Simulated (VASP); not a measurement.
# Smearing and the free energy of rocksalt TaN: zero-width energy, density of states and a prediction for 0.5 eV

Calculations on metals usually spread the electrons' occupations over a small energy width, so that a finite mesh of k points gives steady results. Whoever does this for rocksalt TaN, a superconducting metal, needs to know how far the width shifts the energy. The same shift holds the density of states at the Fermi level, which sets the electronic heat capacity.

Here four widths are used to find the zero-width energy and the density of states, and then to predict the free energy at a fifth width, 0.5 eV. The first attempt at that prediction contains an error, which is found and corrected further on.

## Where the law comes from

Fermi-Dirac smearing of width σ is an electronic temperature, k_BT = σ. Only states within a few σ of the Fermi level are partly filled and carry entropy. If their density g, counted for both spins, is taken as constant over that range, and the shift of the chemical potential is neglected, summing the entropy of the partly filled states gives

S = (π²/3) g k_B σ

The variational quantity is the free energy F = E − TS, with dF/dT = −S. Integration from zero width gives

F = E₀ − (π²/6) g σ²

E = F + TS = E₀ + (π²/6) g σ²

The mean (E + F)/2 is therefore free of the σ² term. With σ in eV and X = 100σ², F is a straight line in X, with intercept E₀ and slope b = −(π²/6) g/100.

| quantity | symbol | value | unit | origin |
| --- | --- | --- | --- | --- |
| withheld smearing width | σ^* | 0.5 | eV | setting of the series |
| reference taken off all free energies | F_ref | −12.04 | eV an atom | chosen round value |
| pressure of the cell, which is held fixed in all rows (context) | P | −14.6 | GPa | computed [1] |
| functional for which the PAW data sets were made (context) | PAW | PBE | – | setting of the runs |

[1] Computed: VASP 6.6.1, plane waves and PAW, Kohn-Sham DFT, LDA.

Constants: N_A = 6.0221×10²³ 1/mol; k_B = 1.3806×10⁻²³ J/K; k_B = 8.6173×10⁻⁵ eV/K.

All energies below are per atom and are counted from F_ref. The k mesh, cutoff and cell are the same for every width; the pressure is not, and the value in the table is that of the narrowest widths. The negative pressure means that the cell is stretched beyond its equilibrium volume in this functional, so g belongs to the stretched cell. Starting structures of one or more of these runs were taken from the Materials Project.

## The line through four widths

Free energy an atom less the reference; u = X less its mean, w = F less its mean; the sums of the last two columns are S_xx and S_xy (computed: VASP 6.6.1, plane waves and PAW, Kohn-Sham DFT, LDA):

| σ (eV) | X | F (meV) | u | w | u² | u·w |
| --- | --- | --- | --- | --- | --- | --- |
| 0.01 | 0.01 | −4.62 | −1.305 | 10.755 | 1.703 | −14.035 |
| 0.05 | 0.25 | −6.29 | −1.065 | 9.085 | 1.134 | −9.676 |
| 0.1 | 1.00 | −12.66 | −0.315 | 2.715 | 0.099 | −0.855 |
| 0.2 | 4.00 | −37.93 | 2.685 | −22.555 | 7.209 | −60.560 |
| sum | 5.26 | −61.50 |  |  | 10.145 | −85.126 |
| mean | 1.315 | −15.375 |  |  |  |  |

The slope is the ratio of the two sums:

b = S_xy/S_xx = (−85.126 meV)/10.145 = −8.391 meV

The line passes through the means, which fixes the energy at zero width:

E₀ = −15.375 meV − (−8.391 meV) × 1.315 = −4.341 meV

Residuals of the line, F less (intercept + slope × X) (arithmetic):

| X | F | line | residual |
| --- | --- | --- | --- |
| 0.01 | −4.62 | −4.425 | −0.195 |
| 0.25 | −6.29 | −6.439 | 0.149 |
| 1.00 | −12.66 | −12.732 | 0.072 |
| 4.00 | −37.93 | −37.905 | −0.025 |

The scatter s is the root of the sum of squared residuals divided by n − 2 = 2, which gives s = 0.18 meV. The largest residuals belong to the two narrowest widths.

## Density of states and heat capacity

The slope is converted from meV to eV by 10⁻³, and from X to σ² by 100:

g = −(6/π²) × (−8.391) × 10⁻³ × 100 = 0.510 states/eV per atom

The entropy of each run gives a separate reading.

Density of states read row by row from the entropy term, g = 3TS/(π²σ²) with TS = 2[(E + F)/2 − F] (computed: VASP 6.6.1, plane waves and PAW, Kohn-Sham DFT, LDA):

| σ (eV) | TS (meV an atom) | g (states/eV) |
| --- | --- | --- |
| 0.01 | 0.27 | 0.83 |
| 0.05 | 3.59 | 0.44 |
| 0.1 | 17.71 | 0.54 |
| 0.2 | 64.06 | 0.49 |

At 0.01 eV the 8×8×8 mesh resolves single levels, so that row samples a discrete spectrum. The other three scatter around 0.5 states/eV, and the second figure of g is already in doubt.

The heat-capacity coefficient is γ = (π²/3) g k_B². One factor k_B is taken in eV/K to cancel the eV in g, the other in J/K:

γ = 1.678 × (8.6173×10⁻⁵) × (1.3806×10⁻²³) × (6.0221×10²³) × 10³ = 1.20 mJ/(mol K²)

Here 1.678 is (π²/3) × 0.510, and the mole is one of atoms. This is the bare electronic value; coupling to lattice vibrations raises the measured coefficient.

## The prediction for 0.5 eV

The withheld width corresponds to an electronic temperature of

T* = 0.5000 eV/(8.6173×10⁻⁵ eV/K) = 5800 K

The widest fitted row has σ = 0.2 eV and X = 4. Entropy grows in proportion to the width, so the fall of the free energy is scaled up by 0.5/0.2:

F* = −4.341 meV + (−8.391 meV) × 4 × 0.5000/0.2 = −88.251 meV

The same scaling can be tested inside the fitted range. At 0.1 eV the free energy lies about 8.3 meV below E₀; at 0.2 eV it lies about 34 meV below. Doubling the width has made the fall four times as large, where the scaling just used would make it twice as large.

The fault is that the free energy was scaled with σ as if it were the entropy. The entropy is linear in σ, but the free energy is its integral over temperature and is quadratic. The width must be squared before it enters the line:

X* = 100 × 0.5000² = 25.00

F* = −4.341 meV + (−8.391 meV) × 25.00 = −214.12 meV

This point lies far outside the fitted range. Its distance from the mean is 25.00 − 1.315 = 23.685, and the standard error of the prediction is

σ_pred = s √(1 + 1/n + (X* − X̄)²/S_xx)

σ_pred = 0.18 meV × √(1 + 1/4 + 561.0/10.145) = 1.4 meV

| step | symbol | value | unit |
| --- | --- | --- | --- |
| slope in X | b | −8.391 | meV |
| energy at zero width, less the reference | E_0 | −4.341 | meV |
| scatter about the line | s | 0.18 | meV |
| density of states at the Fermi level, an atom | g | 0.510 | states/eV |
| bare Sommerfeld coefficient | γ | 1.20 | mJ/(mol K²) |
| electronic temperature of the withheld width | T^* | 5800 | K |
| X at the withheld width | X^* | 25.00 | – |
| predicted free energy, less the reference | F^* | −214.12 | meV |
| standard error of a prediction at the withheld row | σ_pred | 1.4 | meV |

## Against the full calculation

| quantity | this estimate | held against | unit | estimate less reference |
| --- | --- | --- | --- | --- |
| free energy at σ = 0.5 eV, less the reference | −214.12 | −193.62 (a) | meV | −20.5 |
| energy at zero width, against (E + F)/2 of the withheld run | −4.341 | −10.91 (a) | meV | +6.57 |

(a) Full calculation of the withheld width, by VASP 6.6.1, plane waves and PAW, Kohn-Sham DFT, LDA.

The reference is a full calculation at 0.5 eV with the same method and settings, not a measurement. The predicted free energy is too low by 20.5 meV, about fifteen times its standard error. That error covers only scatter about a straight line, not a failure of the line itself. Nor do the residuals foretell the miss: their pattern bends downwards at the wide end, while the computed point lies above the line.

The entropy of the withheld run shows what happened. Half of TS is (E + F)/2 − F, about 180 meV, whereas the law gives about 210 meV. The density of states read from the entropy has thus dropped to about 0.44 states/eV. Since dF/dT = −S holds whatever the shape of the bands, the free energy must fall more slowly than the line. Its computed fall between 0.2 and 0.5 eV, divided by (π²/6) times the change in σ², gives an average g of roughly 0.45 states/eV. This lies between the entropy readings at the two ends, as it should.

Part of the miss is already present at 0.2 eV, where the entropy gives 0.49 states/eV and the fitted slope 0.510. That difference of some 4 % is worth about 8 meV at 0.5 eV, and may come from the mesh or from the bands. The remaining 12 meV or so arises from the further decline of g. At such widths single levels are well blurred, so the argued cause is the shape of the bands: the density of states is not constant over the energies sampled, and in the full calculation the chemical potential falls by about 0.1 eV between the widths of 0.2 and 0.5 eV.

For the zero-width energy, it is the reference that fails. F can only fall as the width grows, so E₀ cannot lie below the −4.62 meV found at 0.01 eV. E can only rise, so E₀ cannot lie above the energy E = F + TS of the same row, which is 0.27 meV higher than its F. The fitted intercept meets this upper bound within rounding, while −10.91 meV is well outside. The mean (E + F)/2 removes the σ² term but keeps those of order σ⁴ and higher, which are no longer small at 0.5 eV.

For this cell and mesh, then, the zero-width energy is good to a few tenths of a meV, and g is about 0.5 states/eV per atom as an average over a few tenths of an eV. The prediction for 0.5 eV overstates the fall of the free energy by about a tenth.

## Where the formula holds

The width must be large against the spacing of levels on the k mesh and small against the energy over which the density of states changes. For TaN on this mesh, 0.1 to 0.2 eV is a usable range, with g uncertain by about a tenth. At narrower widths the entropy is that of a few separate levels, and a denser mesh is needed. At wider ones the constant g must give way to an integral over the full density of states, with the chemical potential found anew at each width.

In the real crystal the levels are continuous and the lower limit set by the mesh disappears. The law then describes the electrons of the normal metal from low temperatures upwards; below the superconducting transition, the energy gap suppresses their entropy. A temperature of 5800 K is beyond the existence of solid TaN, so the widest smearing is a numerical setting and not a state of the material. With Gaussian or Methfessel-Paxton smearing the width is no temperature at all, and the σ² coefficient used here does not apply.

Wall times in the study that this comes from, which may hold more runs than are used here (VASP, SCF, LDA, TaN, 2 atoms, k-mesh 8×8×8, cutoff 520 eV): 5 runs, 2.6 to 3.2 s each, on 2 MPI ranks of AMD EPYC 9R45 (Zen 5), shared host.
